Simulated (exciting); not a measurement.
# Core excitons at the S K edge of LaSF

Aim: the S K absorption edge of LaSF with the electron–hole interaction treated explicitly, and what each term of the kernel does.

Method: X-ray absorption, core-level Bethe-Salpeter equation, exchange and statically screened direct term, Tamm-Dancoff, all-electron LAPW+lo LDA, in exciting sodium.

Most raw output is cut from this account.

### Step 1. Set-up

The structure is tetragonal, space group P4/nmm (No. 129). The conventional cell has a = 4.044 Å, b = 4.044 Å, c = 7.004 Å, α = 90.00°, β = 90.00°, γ = 90.00°. La has 4 F at 2.59 Å and 5 S at 2.94 to 2.98 Å nearest. Nearest to S lie 5 La at 2.94 to 2.98 Å. Nearest to F lie 4 La at 2.59 Å. Farther neighbours and most contacts between anions are not listed.

As a file:

```xyz
6
Lattice="4.0438 0.0000 0.0000 0.0000 4.0438 0.0000 0.0000 0.0000 7.0041" Properties=species:S:1:pos:R:3 pbc="T T T"
La    0.0000    2.0219    5.3928
La    2.0219    0.0000    1.6113
S     0.0000    2.0219    2.4486
S     2.0219    0.0000    4.5555
F     2.0219    2.0219    0.0000
F     0.0000    0.0000    0.0000
```

Differences between curves are given as r.m.s. difference over r.m.s. height.

### Step 2. Ground state

The species files are the program's own, with muffin-tin radii set in the input.

input.xml reads:

```
<input>
  <title>LaSF</title>
  <structure speciespath="." autormt="false" epslat="1.0e-5">
    <crystal>
      <basevect>7.6416745014 0.0000000000 0.0000000000</basevect>
      <basevect>0.0000000000 7.6416745014 0.0000000000</basevect>
      <basevect>0.0000000000 0.0000000000 13.2358307471</basevect>
    </crystal>
    <species speciesfile="La.xml" rmt="2.464">
      <atom coord="0.0000000000 0.5000000000 0.7699500000"/>
      <atom coord="0.5000000000 0.0000000000 0.2300500000"/>
    </species>
    <species speciesfile="S.xml" rmt="2.300">
      <atom coord="0.0000000000 0.5000000000 0.3496000000"/>
      <atom coord="0.5000000000 0.0000000000 0.6504000000"/>
    </species>
    <species speciesfile="F.xml" rmt="2.275">
      <atom coord="0.5000000000 0.5000000000 0.0000000000"/>
      <atom coord="0.0000000000 0.0000000000 0.0000000000"/>
    </species>
  </structure>
  <groundstate do="fromscratch" xctype="LDA_PW" ngridk="4 4 2" rgkmax="7" gmaxvr="14" nempty="8" swidth="0.001" maxscl="100" epsengy="1e-5"/>
</input>
```

Launch:

```bash
$ OMP_NUM_THREADS=1 mpirun -n 4 exciting
```

Run time: 45 s. Hardware: 4 MPI ranks of Arm Neoverse V1, shared host.

The mesh shows a gap of 1.33 eV. Core levels (Dirac, from the valence top):

```csv
atom,level,energy (eV)
S,1s1/2,-2388.6
S,2s1/2,-202.6
S,2p1/2,-149.1
S,2p3/2,-147.8
```

### Step 3. A richer basis for the empty states

Each species file gets more local orbitals, built from u and its energy derivative at 0.15 Ha and u at 0.9 Ha.

input.xml is that of step 2.

SPECIES.xml, added lines reads:

```
<lo l="L">  <!-- L = 0, 1, 2, and 3 from Cs on -->
  <wf matchingOrder="0" trialEnergy="0.1500" searchE="false"/>
  <wf matchingOrder="1" trialEnergy="0.1500" searchE="false"/>
  <wf matchingOrder="0" trialEnergy="0.9000" searchE="false"/>
</lo>
```

Launch:

```bash
$ OMP_NUM_THREADS=1 mpirun -n 4 exciting
```

Wall time 54 s (4 MPI ranks).

Against the first ground state the total energy moves by -17 meV an atom and the gap by 0.00 eV.

### Step 4. Screening, kernels and BSE for S atom 3

The absorber has 1 La at 2.94 Å, 4 La at 2.98 Å, 4 F at 3.18 Å and 4 S at 3.55 Å (13-fold, site symmetry 4mm).

input.xml: that of step 3 with these lines changed.

```diff
@@ -21,3 +21,20 @@
   </structure>
-  <groundstate do="fromscratch" xctype="LDA_PW" ngridk="4 4 2" rgkmax="7" gmaxvr="14" nempty="8" swidth="0.001" maxscl="100" epsengy="1e-5"/>
+  <groundstate do="skip" xctype="LDA_PW" ngridk="4 4 2" rgkmax="7" gmaxvr="14" nempty="8" swidth="0.001" maxscl="100" epsengy="1e-5"/>
+  <xs xstype="BSE" ngridk="3 3 2" ngridq="3 3 2" vkloff="0.097 0.273 0.493" rgkmax="7" nempty="67" gqmax="3" lmaxapwwf="5" lmaxemat="2" broad="0.01654" tevout="true">
+    <energywindow intv="87.385 89.002" points="439"/>
+    <screening screentype="full" nempty="95"/>
+    <BSE xas="true" xasspecies="2" xasatom="1" xasedge="K" bsetype="singlet" nstlxas="1 63"/>
+    <qpointset>
+      <qpoint>0 0 0</qpoint>
+    </qpointset>
+    <plan>
+      <doonly task="xsgeneigvec"/>
+      <doonly task="writepmatxs"/>
+      <doonly task="scrgeneigvec"/>
+      <doonly task="scrwritepmat"/>
+      <doonly task="screen"/>
+      <doonly task="scrcoulint"/>
+      <doonly task="exccoulint"/>
+    </plan>
+  </xs>
 </input>
```

input.xml for the last start (plan only) reads:

```
  <plan>
    <doonly task="bse"/>
  </plan>
```

Launch:

```bash
$ OMP_NUM_THREADS=1 mpirun -n 4 exciting
$ OMP_NUM_THREADS=4 exciting
```

The job ended after 13 min (4 MPI ranks).

Wall time by task: xsgeneigvec 7.6 s, writepmatxs 7.3 s, scrgeneigvec 5.2 s, scrwritepmat 5.5 s, screen 88 s, scrcoulint 2.3 min, exccoulint 8.2 min, bse 6.7 s.

The S K spectrum of S atom 3 (energy from the Kohn–Sham onset, core level to the lowest empty state found on the meshes used, 2389.87 eV; the ground-state mesh sets it, and the shifted mesh has its lowest transition 0.38 eV above it; Im ε scaled to the maximum of the singlet run; cut below the end of the band set):

```csv
E (eV),isotropic,ε ⊥ c,ε ∥ c
-3.0,0.02,0.02,0.02
-2.5,0.02,0.03,0.02
-2.0,0.03,0.03,0.03
-1.5,0.04,0.04,0.03
-1.0,0.05,0.06,0.04
-0.5,0.08,0.09,0.06
0.0,0.13,0.15,0.10
0.5,0.27,0.30,0.22
1.0,0.47,0.49,0.41
1.5,0.45,0.50,0.36
2.0,0.56,0.62,0.43
2.5,0.79,0.83,0.73
3.0,0.98,0.96,1.03
3.5,0.96,0.95,0.99
4.0,0.83,0.87,0.73
4.5,0.63,0.68,0.52
5.0,0.47,0.52,0.37
5.5,0.32,0.35,0.27
6.0,0.28,0.30,0.26
6.5,0.30,0.31,0.26
7.0,0.39,0.40,0.35
7.5,0.50,0.47,0.54
8.0,0.46,0.41,0.54
8.5,0.40,0.37,0.44
9.0,0.43,0.36,0.56
9.5,0.42,0.34,0.58
10.0,0.41,0.36,0.49
10.5,0.33,0.32,0.36
11.0,0.28,0.28,0.29
11.5,0.23,0.24,0.22
12.0,0.23,0.25,0.18
12.5,0.28,0.33,0.18
13.0,0.35,0.40,0.24
13.5,0.31,0.32,0.28
14.0,0.24,0.24,0.24
14.5,0.20,0.18,0.24
15.0,0.20,0.18,0.26
15.5,0.22,0.18,0.32
16.0,0.25,0.19,0.39
16.5,0.23,0.19,0.32
17.0,0.24,0.20,0.32
17.5,0.25,0.21,0.32
18.0,0.22,0.22,0.22
18.5,0.20,0.23,0.16
19.0,0.22,0.25,0.15
19.5,0.19,0.22,0.14
20.0,0.16,0.19,0.11
20.5,0.19,0.23,0.10
21.0,0.19,0.22,0.13
21.5,0.19,0.21,0.14
22.0,0.18,0.21,0.13
```

Maxima (height): 1.1 eV (0.48), 3.1 eV (1.00), 7.6 eV (0.50), 9.1 eV (0.44), 13.1 eV (0.35), 16.1 eV (0.25) and 17.3 eV (0.25); 2 lower ones aren't listed.

The Hamiltonian has 2268 rows. The lowest groups of eigenvalues and the brightest ones, on the scale above (the program counts from the shifted mesh's onset, 0.38 eV higher). Core spinors bring spin-forbidden partners, so dark means forbidden by spin or by symmetry, and the shifted mesh splits states that symmetry would keep together:

```csv
energy (eV),states within 10 meV,relative strength
-0.293,2,0.070
-0.006,2,0.0070
0.416,2,0.18
0.567,2,0.098
0.685,2,0.19
0.742,2,0.023
2.221,2,0.82
2.957,4,0.70
3.102,2,1.00
3.822,4,0.86
7.211,2,0.89
7.469,2,0.70
12.733,2,0.63
```

### Step 5. Independent particles

input.xml: that of step 4 with these lines changed.

```diff
@@ -25,3 +25,3 @@
     <screening screentype="full" nempty="95"/>
-    <BSE xas="true" xasspecies="2" xasatom="1" xasedge="K" bsetype="singlet" nstlxas="1 63"/>
+    <BSE xas="true" xasspecies="2" xasatom="1" xasedge="K" bsetype="IP" nstlxas="1 63"/>
     <qpointset>
@@ -30,9 +30,3 @@
     <plan>
-      <doonly task="xsgeneigvec"/>
-      <doonly task="writepmatxs"/>
-      <doonly task="scrgeneigvec"/>
-      <doonly task="scrwritepmat"/>
-      <doonly task="screen"/>
-      <doonly task="scrcoulint"/>
-      <doonly task="exccoulint"/>
+      <doonly task="bse"/>
     </plan>
```

Launch:

```bash
$ OMP_NUM_THREADS=4 exciting
```

It took 3 s on 4 threads.

Maxima (height): 5.3 eV (0.67), 8.4 eV (0.43), 10.8 eV (0.51), 14.2 eV (0.46) and 18.4 eV (0.36); 1 lower ones aren't listed. Against the singlet run the r.m.s. difference is 58 %. Moving the earlier curve by +1.8 eV leaves 31 %. The highest maximum lies at 5.3 eV (0.67), against 3.1 eV (1.00).

### Step 6. Exchange alone

input.xml: that of step 5 with these lines changed.

```diff
@@ -25,3 +25,3 @@
     <screening screentype="full" nempty="95"/>
-    <BSE xas="true" xasspecies="2" xasatom="1" xasedge="K" bsetype="IP" nstlxas="1 63"/>
+    <BSE xas="true" xasspecies="2" xasatom="1" xasedge="K" bsetype="RPA" nstlxas="1 63"/>
     <qpointset>
```

Launch:

```bash
$ OMP_NUM_THREADS=4 exciting
```

Elapsed: 7.5 s, on 4 threads.

Maxima (height): 5.3 eV (0.67), 8.4 eV (0.43), 10.8 eV (0.51), 14.2 eV (0.46) and 18.4 eV (0.36); 1 lower ones aren't listed. The spectrum is that of the independent-particle run within 1 %.

### Step 7. A changed run

In this try the input is made faulty on purpose, to show what that does.

input.xml: that of step 6 with these lines changed.

```diff
@@ -22,6 +22,6 @@
   <groundstate do="skip" xctype="LDA_PW" ngridk="4 4 2" rgkmax="7" gmaxvr="14" nempty="8" swidth="0.001" maxscl="100" epsengy="1e-5"/>
-  <xs xstype="BSE" ngridk="3 3 2" ngridq="3 3 2" vkloff="0.097 0.273 0.493" rgkmax="7" nempty="67" gqmax="3" lmaxapwwf="5" lmaxemat="2" broad="0.01654" tevout="true">
+  <xs xstype="BSE" ngridk="2 2 1" ngridq="2 2 1" vkloff="0 0 0" rgkmax="7" nempty="67" gqmax="3" lmaxapwwf="5" lmaxemat="2" broad="0.01654" tevout="true">
     <energywindow intv="87.385 89.002" points="439"/>
     <screening screentype="full" nempty="95"/>
-    <BSE xas="true" xasspecies="2" xasatom="1" xasedge="K" bsetype="RPA" nstlxas="1 63"/>
+    <BSE xas="true" xasspecies="2" xasatom="1" xasedge="K" bsetype="singlet" nstlxas="1 63"/>
     <qpointset>
@@ -30,3 +30,9 @@
     <plan>
-      <doonly task="bse"/>
+      <doonly task="xsgeneigvec"/>
+      <doonly task="writepmatxs"/>
+      <doonly task="scrgeneigvec"/>
+      <doonly task="scrwritepmat"/>
+      <doonly task="screen"/>
+      <doonly task="scrcoulint"/>
+      <doonly task="exccoulint"/>
     </plan>
```

input.xml for the last start (plan only) reads:

```
  <plan>
    <doonly task="bse"/>
  </plan>
```

Launch:

```bash
$ OMP_NUM_THREADS=1 mpirun -n 4 exciting
$ OMP_NUM_THREADS=4 exciting
```

Run time: 2.7 min. Hardware: 4 MPI ranks.

The input has a fault: a coarse mesh through the zone centre samples only symmetric points. In all it changes the k mesh from 3×3×2 to 2×2×1 and mesh offset from shifted to 0 0 0. The spectrum differs from the singlet run by 39 % r.m.s. The highest maximum lies at 9.6 eV (1.00), against 3.1 eV (1.00). The first bright state moves from -0.29 to 1.07 eV. The lowest bare transition of this run lies at 0.00 eV, against 0.38. A coarse mesh samples few band energies, and it inflates the long-range part of the attraction. Symmetric points repeat the same band energies.

| E (eV) | first run | this run |
| --- | --- | --- |
| -2.0 | 0.03 | 0.03 |
| -1.0 | 0.05 | 0.04 |
| 0.0 | 0.13 | 0.10 |
| 1.0 | 0.47 | 0.45 |
| 2.0 | 0.56 | 0.44 |
| 3.0 | 0.98 | 0.80 |
| 4.0 | 0.83 | 0.62 |
| 5.0 | 0.47 | 0.52 |
| 6.0 | 0.28 | 0.20 |
| 7.0 | 0.39 | 0.30 |
| 8.0 | 0.46 | 0.40 |
| 9.0 | 0.43 | 0.53 |
| 10.0 | 0.41 | 0.81 |
| 11.0 | 0.28 | 0.48 |
| 12.0 | 0.23 | 0.27 |
| 13.0 | 0.35 | 0.20 |
| 14.0 | 0.24 | 0.21 |
| 15.0 | 0.20 | 0.09 |
| 16.0 | 0.25 | 0.10 |
| 17.0 | 0.24 | 0.05 |
| 18.0 | 0.22 | 0.08 |
| 19.0 | 0.22 | 0.18 |
| 20.0 | 0.16 | 0.23 |
| 21.0 | 0.19 | 0.15 |
| 22.0 | 0.18 | 0.37 |

### Step 8. From independent particles to the full kernel

| level | curve passes 0.15 (eV) | highest maximum (eV) | its height |
| --- | --- | --- | --- |
| IP | 1.8 | 5.3 | 0.67 |
| RPA | 1.8 | 5.3 | 0.67 |
| singlet | 0.1 | 3.1 | 1.00 |

```
E (eV)    IP   RPA  singlet
  -2.0  0.01  0.01     0.03
  -1.0  0.02  0.02     0.05
   0.0  0.03  0.03     0.13
   1.0  0.06  0.06     0.47
   2.0  0.19  0.19     0.56
   3.0  0.25  0.25     0.98
   4.0  0.44  0.44     0.83
   5.0  0.66  0.66     0.47
   6.0  0.57  0.57     0.28
   7.0  0.29  0.29     0.39
   8.0  0.38  0.38     0.46
   9.0  0.40  0.40     0.43
  10.0  0.42  0.42     0.41
  11.0  0.50  0.50     0.28
  12.0  0.34  0.34     0.23
  13.0  0.26  0.26     0.35
  14.0  0.45  0.45     0.24
  15.0  0.31  0.31     0.20
  16.0  0.25  0.25     0.25
  17.0  0.31  0.31     0.24
  18.0  0.34  0.34     0.22
  19.0  0.31  0.31     0.22
  20.0  0.28  0.28     0.16
  21.0  0.24  0.24     0.19
  22.0  0.26  0.27     0.18
```

### Step 9. Results

```
absorber and edge   : S K, atom 3
surroundings        : 1 La at 2.94 Å, 4 La at 2.98 Å, 4 F at 3.18 Å and 4 S at 3.55 Å (13-fold, site symmetry 4mm)
first bright state  : -0.29 eV from the Kohn–Sham onset, on this mesh
highest maximum     : 3.1 eV
cost of the BSE run : 13 min on 4 MPI ranks of Arm Neoverse V1, shared host; the last task ran on as many threads
```

In words: Is a core exciton bound? Undecided on this mesh: the first bright state (over 5 % of the brightest) lies at -0.29 eV from the Kohn–Sham onset and at -0.68 eV from the lowest bare transition of its own mesh. Exchange alone changes the independent-particle spectrum by 0.1 % r.m.s. Binding energies aren't converged on 18 k points, and fine structure above the first lines is partly noise of the mesh. The kernel cutoff is low for a compact core orbital, so the effect of exchange is a lower bound. The zero comes from the unshifted 4×4×2 ground-state mesh; it is exact only where the band minimum lies on that mesh. The Kohn–Sham onset, 2390 eV, is no photon energy (tabulated edge of the element: 2472 eV): the scale needs a rigid shift. No quasiparticle correction widens the gap or stretches the bands. Vibrations and energy-dependent lifetimes are left out. The structure is a published determination, not relaxed.

[Logs are printed without paths, hosts, clocks, repeated set-up lines and the standing remarks that a program may print on its own settings, such as how far it seeks lower states.]

[Hosts, paths, dates, database ids (printed as entryN), source tags and the programs' standing remarks are cut or masked in the printed files.]
